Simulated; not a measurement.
# Band gap of P (layers cut from the bulk crystal) from density functionals to GW

Which level of theory is worth its cost for the gap of P (layers cut from the bulk crystal)?

Program: an electronic-structure code. Level of theory: density functionals, hybrids and G0W0, plane waves, PAW. Results are calculated unless marked as measured.

**1. The starting structure**

The cell holds 4 atoms: 4 P. Its edges and angles: a = 4.439 Å, b = 3.297 Å, c = 27.400 Å, α = 90.0°, β = 90.0°, γ = 90.0°. It derives from P. Vacuum lies along c.

The structure was relaxed with PBE-D3(BJ). The runs that relaxed it are not among those shown. The default PAW set here is soft_2. Its files were made with PBE. The Coulomb interaction is cut off across the vacuum.

**2. PBE on the 4×6×1 mesh**

The cheap functional maps the bands first; the places of the edges decide which points the dearer methods must see.

This step: DFT, PBE, plane waves, PAW.

input.yaml reads:

```yaml
crystal:
  lattice:
    - [4.4390622987, 0.0, 0.0]
    - [0.0, 3.2970572555, 0.0]
    - [0.0, 0.0, 27.4]
  atoms:
    - { symbol: P, position: [0.4175124655, 0.3983795, 0.4612794121] }
    - { symbol: P, position: [0.0824875345, 0.8983795, 0.4612794121] }
    - { symbol: P, position: [0.9175124655, 0.8983795, 0.5387205879] }
    - { symbol: P, position: [0.5824875345, 0.3983795, 0.5387205879] }
  periodic: [true, true, false]
kpoints:
  mp_grid: { grid: [4, 6, 1] }
  band_path:
    path: [[0, 0, 0], [0.5, 0, 0], [0.5, 0.5, 0], [0, 0.5, 0], [0, 0, 0]]
    npoints: 10
hamiltonian:
  xc: pbe
scf:
  occupations: { method: fermi_dirac, width: 0.02 }
  n_extra_bands: 5
output:
  eigenvalues: true
  write_density: true
  write_potential: true
  elf: true
  volumetric_format: npy
```

The run is started by

```
> dft run input.yaml --threads 2 --pin off --max-ram 92160MiB --backend cuda --events-out ev --progress --plain --runs-dir out --devices 1 --max-vram 13GiB  # rebuilt from the run's record
```

Numbers of over 12 decimals in the logs are rounded to 6 here.

What it wrote:

```text
scf.n_extra_bands = 5 over 10 filled bands (N_el = 20.0): the run solves 15 bands
GPUs: using 1 of 1 available (devices: 1).
Engine: dft, x86_64-unknown-linux-gnu
Pseudopotentials: kind: paw
Pseudopotential: P, paw, valence charge 5, recommended cutoff 420 eV (normal), P.paw
Functional definition: PBE
  parameter kappa = 0.804
  parameter beta = 0.066725
  exchange = pbe_x(kappa = kappa, mu = beta*pi^2/3)
  correlation = pbe_c(beta = beta)
device memory: the entry about to start is reckoned to put 1.8 GiB on a device that reports 61.8 GiB free (of which the cap on the GPU budget leaves the run 13.0 GiB)
GPU FFT provider: cuFFT
GPU libraries: cuBLAS 13.8.2, cuFFT 12.4.0, cuSOLVER 12.3.4
Crystal: 4 atoms, lattice volume = 401.022 Å³
Basis set: ecut = 420 eV, 7891 PW (Γ)
Bands: 15, of which v1, the nominal top of the filled ones, is band 10 counted from 1 (9 counted from 0)
Symmetry: 8 space group operations
Space group: Pmna (ITA 53), of the structure as read, at distance tolerance 7.4e-5 Å
k-points: 12 of 24
Non-local potential: P, projectors of the file, l = 0: 2, l = 1: 2, l = 2: 2
PAW form: soft (Blöchl's): semilocal exchange-correlation on the pseudo side does not see the compensation charge
PAW one-centre angular grid: P, 110 points (default); XC on 64 Gauss nodes
Initial density: superposition of atomic densities (neutral atoms: chi_scale 0, normalization atom), corrected by the library's trained network
Initial wavefunctions: pseudopotential atomic-orbital guess
GPU buffer pool allocated for 138240 grid points (all kernels)
GPU transforms: local potential and band sums: pruned to the plane-wave sphere, on 30×24×192
Functional: x = pbe(κ = 0.804, μ = 0.219515), c = pbe(β = 0.066725)
SCF iter   1: F=—  HF=-3022.614362 eV  |F-HF|=—  |Δ(HF+E_count)|=         —  Δρ=1.20e-3  dr2=7.73e-3  ethr=1.77e-3  ⟨swp⟩=14.0  Hψ=1981  notcnv=0
preconditioner: auto → Resta (q_TF=auto, 1.655 Å⁻¹)  ε∞=1.8  [insulator: Δε(μ)=0.733 eV  Ē_g=9.225 eV  σ=0.020 eV  W_gap=1.00  n_scr=28 (ndim 8)  ℏωp=8.3 eV  f_vac=0.756  D(μ)=0.00/eV (n_scr^D=0)  ε∞_Penn≈1.8  vacuum switching on, ρ_ref=6.2e-3 e/Å³]
SCF iter   2: F=—  HF=-3022.613556 eV  |F-HF|=—  |Δ(HF+E_count)|=   8.06e-4  Δρ=4.94e-4  dr2=7.30e-4  ethr=3.86e-5  ⟨swp⟩=4.0  Hψ=624  notcnv=0
SCF iter   3: F=—  HF=-3022.613612 eV  |F-HF|=—  |Δ(HF+E_count)|=   5.64e-5  Δρ=2.33e-4  dr2=1.31e-4  ethr=3.65e-6  ⟨swp⟩=2.9  Hψ=360  notcnv=0
SCF iter   4: F=—  HF=-3022.613689 eV  |F-HF|=—  |Δ(HF+E_count)|=   7.70e-5  Δρ=4.82e-5  dr2=8.26e-6  ethr=6.53e-7  ⟨swp⟩=2.8  Hψ=366  notcnv=0
SCF iter   5: F=—  HF=-3022.613717 eV  |F-HF|=—  |Δ(HF+E_count)|=   2.80e-5  Δρ=1.04e-5  dr2=2.96e-7  ethr=4.13e-8  ⟨swp⟩=3.1  Hψ=386  notcnv=0
SCF iter   6: F=-3022.613717 eV  HF=-3022.613717 eV  |F-HF|=1.00e-8  |Δ(HF+E_count)|=   3.13e-7  Δρ=1.48e-6  dr2=1.52e-8  ethr=5.00e-10  ⟨swp⟩=7.2  Hψ=944  notcnv=0
SCF 1 converged in 6 iterations: F = -3022.613717 eV  dr2 = 1.52e-8
[...]
device memory: the entry about to start is reckoned to put 3.1 GiB on a device that reports 57.8 GiB free (of which the cap on the GPU budget leaves the run 13.0 GiB)
NSCF: frozen V_eff on 41 k-points, pencils in batches of 32, up to order 68
WARN: The output density's exchange-correlation potential varies sharply where the density is thin. Do not read a vacuum level from v_tot or v_xc, or from such a field of the output density. On a cell that repeats whose density bears no net charge and no dipole along the vacuum's axis use v_es (v_loc + v_h of the components); under efield.dipole_correction with no amplitude use v_es + v_field, which holds any externa [...]
SCF converged after 6 iterations
Free energy (F): -3022.613717 eV
Harris-Foulkes:  -3022.613717 eV  (|F-HF|=1.00e-8)
Internal energy: -3022.613717 eV  (E = F + TS)
E sigma→0 (E₀):  -3022.613717 eV
Fermi energy:    -4.542745 eV
--- Per-component energies (eV) ---
  E_band       = -222.447700
  E_kinetic    = 280.171460
  E_local      = -13766.537606  (includes V_loc(G=0)·N_el)
  E_nonlocal   = 135.764520
  E_hartree    = 6699.928145
  E_xc         = -244.903425
  E_vxc        = -241.557142  (∫ρ·V_xc dr)
  E_paw        = -2277.353005  (= ΣΔE_a)
  E_vpaw       = -30.140847  (= ΣTr[D̂ρ^β])
  E_aug_tail   = 0.000013  (compensation charges beyond the density's cutoff)
  E_ewald      = 6150.316180
  E_smearing   = -0.000000  (= −TS)
  E_closure    = -0.000000  (closes the sum)
  Σ components = -3022.613717   (vs F -3022.613717, Δ=0.00e0)
--- Band table (eV; the first three rows and the last of 12) ---
  k-point 0: bands = [... 6 lower, -8.3929, -6.7819, -6.6937, -4.9103, -4.1752, -3.3683, -2.2179, -1.4739, ... 1 higher]
  k-point 1: bands = [... 6 lower, -9.3176, -7.7697, -6.6430, -5.0575, -3.8578, -2.8779, -1.0945 (-1.0945°), -0.7369, ... 1 higher]
  k-point 2: bands = [... 6 lower, -8.5110, -7.7091, -6.7835, -5.8922, -3.9358, -3.0046, -2.7301, -2.2375, ... 1 higher]
  k-point 11: bands = [... 6 lower, -9.7737, -9.7737, -6.2132, -6.2132, -2.5123, -2.5123, -0.6680, -0.6680, ... 1 higher]
  ° read free of the cell's end (the report's vacuum.weakly_bound_levels)
```

Elapsed: 3.4 s, on 1 × NVIDIA H100 80GB HBM3 (shared by 6 runs) with 2 threads of AMD EPYC 7R13 (Zen 3), shared host; peak memory 1 GiB; 3.1 s of CPU time.

In the SCF lines HF is the Harris–Foulkes energy and dr2 the Hartree energy of the density residual, in eV; the loop may stop once dr2 is under the threshold and the program's other checks hold. Hψ counts applications of the Hamiltonian.

This step gave:

* filled bands: 10
* gap: 0.7338 eV
* valence top at: k = (0.000, 0.050, 0.000)
* conduction bottom at: Γ
* least direct gap: 0.7351 eV
* cell height: 27.4 Å
* thickness between outer atoms: 2.122 Å
* ionisation potential (top face): 4.909 eV
* electron affinity (top face): 4.175 eV

The gap is indirect, with the least direct gap 0.001 eV higher.

**3. r2SCAN on the 6×8×1 mesh**

r2SCAN sits between gradient functionals and hybrids in what it does to gaps, at little more than semilocal cost.

This step: DFT, r2SCAN, plane waves, PAW.

input.yaml, the sections that differ from step 2:

```yaml
kpoints:
  mp_grid: { grid: [6, 8, 1] }
  band_path:
    path:
      - [0.0, 0.0, 0.0]
      - [0.5, 0.0, 0.0]
      - [0.5, 0.5, 0.0]
      - [0.0, 0.5, 0.0]
      - [0.0, 0.05, 0.0]
    npoints: 1
hamiltonian:
  xc: r2scan
scf:
  occupations: { method: fixed }
  n_extra_bands: 5
# crystal, output: as in step 2
```

What it wrote:

```text
[...]
GPUs: using 1 of 1 available (devices: 1).
[...]
GPU FFT provider: cuFFT
GPU libraries: cuBLAS 13.8.2, cuFFT 12.4.0, cuSOLVER 12.3.4
Crystal: 4 atoms, lattice volume = 401.022 Å³
Basis set: ecut = 500 eV, 10067 PW (Γ), exchange–correlation on 144×100×800 points (64 copies of the dense FFT grid, shifted against one another)
Bands: 15, of which v1, the nominal top of the filled ones, is band 10 counted from 1 (9 counted from 0)
Symmetry: 8 space group operations
[...]
k-points: 20 of 48
[...]
GPU buffer pool allocated for 180000 grid points (all kernels)
[...]
SCF iter   1: F=—  HF=-3036.456877 eV  |F-HF|=—  |Δ(HF+E_count)|=         —  Δρ=2.30e-3  dr2=2.90e-2  dr2_τ=3.26e-2  ethr=1.77e-3  ⟨swp⟩=7.0  Hψ=2126  notcnv=0  defer=59
[...]
SCF iter   6: F=-3036.485593 eV  HF=-3036.485593 eV  |F-HF|=2.31e-8  |Δ(HF+E_count)|=   1.29e-6  Δρ=1.48e-6  dr2=1.27e-8  dr2_τ=3.31e-10  ethr=5.00e-10  ⟨swp⟩=16.9  Hψ=2422  notcnv=0
SCF 1 converged in 6 iterations: F = -3036.485593 eV  dr2 = 1.27e-8
[...]
NSCF: frozen V_eff on 5 k-points
[...]
SCF converged after 6 iterations
Free energy (F): -3036.485593 eV
[...]
Internal energy: -3036.485593 eV  (E = F + TS)
E sigma→0 (E₀):  -3036.485593 eV
Fermi energy:    -5.087805 eV
[...]
--- Band table (eV; the first three rows and the last of 20) ---
  k-point 0: bands = [... 6 lower, -8.7725, -7.0260, -6.9817, -5.0878, -4.1852, -3.2681, -2.0916, -1.4374, ... 1 higher]
  k-point 1: bands = [... 6 lower, -9.6501, -7.8309, -6.9429, -5.1489, -3.9968, -2.3559, -1.8126, -0.8368, ... 1 higher]
  k-point 2: bands = [... 6 lower, -9.3182, -8.2043, -6.8702, -5.5790, -3.6173, -3.4454, -1.5212, -1.1701, ... 1 higher]
  k-point 19: bands = [... 6 lower, -10.1198, -10.1198, -6.4647, -6.4647, -2.4389, -2.4389, -0.5443, -0.5443, ... 1 higher]
```

Wall time 6.3 s (1 × NVIDIA H100 80GB HBM3 (shared by 6 runs) with 2 threads); peak memory 1.5 GiB.

This step gave:

| Quantity | Value |
| --- | --- |
| gap | 0.9024 eV |
| valence top at | k = (0.000, 0.050, 0.000) |
| conduction bottom at | Γ |
| least direct gap | 0.9026 eV |
| cell height | 27.40 Å |
| thickness between outer atoms | 2.122 Å |
| ionisation potential (top face) | 5.088 eV |
| electron affinity (top face) | 4.185 eV |

The gap stands +0.17 eV against PBE.

**4. HSE06 on the 4×6×1 mesh**

HSE06 mixes in a quarter of exact exchange at short range. Exchange couples all pairs of k points, which makes a full band path dear, so levels are read on the mesh and at chosen points.

This step: DFT, HSE06, plane waves, PAW.

input.yaml, as its differences from that of step 3:

```diff
@@ -12,3 +12,3 @@
 kpoints:
-  mp_grid: { grid: [6, 8, 1] }
+  mp_grid: { grid: [4, 6, 1] }
   band_path:
@@ -22,3 +22,3 @@
 hamiltonian:
-  xc: r2scan
+  xc: hse06
 scf:
@@ -26,7 +26,4 @@
   n_extra_bands: 5
+  convergence: { dr2_threshold: 1.0e-10 }
 output:
   eigenvalues: true
-  write_density: true
-  write_potential: true
-  elf: true
-  volumetric_format: npy
```

What it wrote:

```text
[...]
GPUs: using 1 of 1 available (devices: 1).
[...]
davidson cushion auto → on  (no smearing: the cushion is to keep the highest requested band from converging to the state above it; pin scf.eigensolver.cushion to override)
[...]
GPU FFT provider: cuFFT
GPU libraries: cuBLAS 13.8.2, cuFFT 12.4.0, cuSOLVER 12.3.4
Crystal: 4 atoms, lattice volume = 401.022 Å³
Basis set: ecut = 420 eV, 7891 PW (Γ)
[...]
k-point 0: bands = [... 6 lower, -9.1390, -7.3960, -7.2748, -5.3502, -3.9406, -3.0653, -1.7493, -0.9400, ... 1 higher]
  k-point 1: bands = [... 6 lower, -10.2247, -8.4508, -7.2553, -5.5153, -3.5929, -2.5293, -0.6085, -0.1696, ... 1 higher]
  k-point 2: bands = [... 6 lower, -9.3171, -8.4296, -7.4097, -6.4132, -3.7138, -2.6436, -2.3937, -1.8704, ... 1 higher]
  k-point 11: bands = [... 6 lower, -10.7095, -10.7095, -6.8031, -6.8031, -2.1566, -2.1566, -0.1178, -0.1178, ... 1 higher]
  the weakly bound empty levels are not read free of the cell's end (exact_exchange)
[key lines of the parts left out:]
Free energy (F): -3024.401616 eV
Fermi energy:    -5.350161 eV
```

Wall time 17 s (1 × NVIDIA H100 80GB HBM3 (shared by 6 runs) with 2 threads); peak memory 1.8 GiB.

This step gave:

```
gap                             : 1.410 eV
valence top at                  : Γ
conduction bottom at            : Γ
least direct gap                : 1.410 eV
ionisation potential (top face) : 5.350 eV
electron affinity (top face)    : 3.941 eV
```

The gap stands +0.68 eV against PBE.

**5. PBE0 on the 4×6×1 mesh**

PBE0 keeps its quarter of exact exchange at all distances, which suits crystals with ε∞ near 4 best.

This step: DFT, PBE0, plane waves, PAW.

input.yaml, as its differences from that of step 4:

```diff
@@ -22,3 +22,3 @@
 hamiltonian:
-  xc: hse06
+  xc: pbe0
 scf:
@@ -26,3 +26,2 @@
   n_extra_bands: 5
-  convergence: { dr2_threshold: 1.0e-10 }
 output:
```

What it wrote:

```text
[...]
GPUs: using 1 of 1 available (devices: 1).
[...]
GPU FFT provider: cuFFT
GPU libraries: cuBLAS 13.8.2, cuFFT 12.4.0, cuSOLVER 12.3.4
Crystal: 4 atoms, lattice volume = 401.022 Å³
Basis set: ecut = 420 eV, 7891 PW (Γ)
Bands: 15, of which v1, the nominal top of the filled ones, is band 10 counted from 1 (9 counted from 0)
Symmetry: 8 space group operations
[...]
k-points: 12 of 24
[...]
k-point 0: bands = [... 6 lower, -9.5189, -7.7894, -7.6322, -5.6980, -3.6015, -2.7190, -1.3954, -0.5648, ... 1 higher]
  k-point 1: bands = [... 6 lower, -10.6470, -8.8261, -7.6342, -5.8658, -3.2481, -2.1814, -0.2375, 0.2042, ... 1 higher]
  k-point 2: bands = [... 6 lower, -9.7157, -8.8035, -7.7850, -6.7819, -3.3807, -2.2843, -2.0407, -1.5054, ... 1 higher]
  k-point 11: bands = [... 6 lower, -11.1327, -11.1327, -7.1768, -7.1768, -1.8030, -1.8030, 0.2669, 0.2669, ... 1 higher]
  the weakly bound empty levels are not read free of the cell's end (exact_exchange)
[key lines of the parts left out:]
Free energy (F): -3025.117304 eV
Fermi energy:    -5.697992 eV
```

Wall time 32 s (1 × NVIDIA H100 80GB HBM3 (shared by 6 runs) with 2 threads); peak memory 1.8 GiB; 15 s of CPU time.

This step gave:

- gap: 2.096 eV
- valence top at: Γ
- conduction bottom at: Γ
- least direct gap: 2.096 eV
- ionisation potential (top face): 5.698 eV
- electron affinity (top face): 3.602 eV

The gap stands +1.36 eV against PBE.

(Part 1 of 2 ends here.)

[Paths, hosts, dates, memory and timing lines, banners, echoed tables and standing remarks are left out of the program output.]

[Logs are printed without paths, hosts, clocks, repeated set-up lines and the standing remarks that a program may print on its own settings, such as how far it seeks lower states.]

[Runs of the session that timed out or met a known fault of the program may be left out.]

[Cells called generated may have been cut or substituted from an entry of the Crystallography Open Database or the Materials Project.]

[Hosts, paths, dates, database ids (printed as entryN), source tags and the programs' standing remarks are cut or masked in the printed files.]
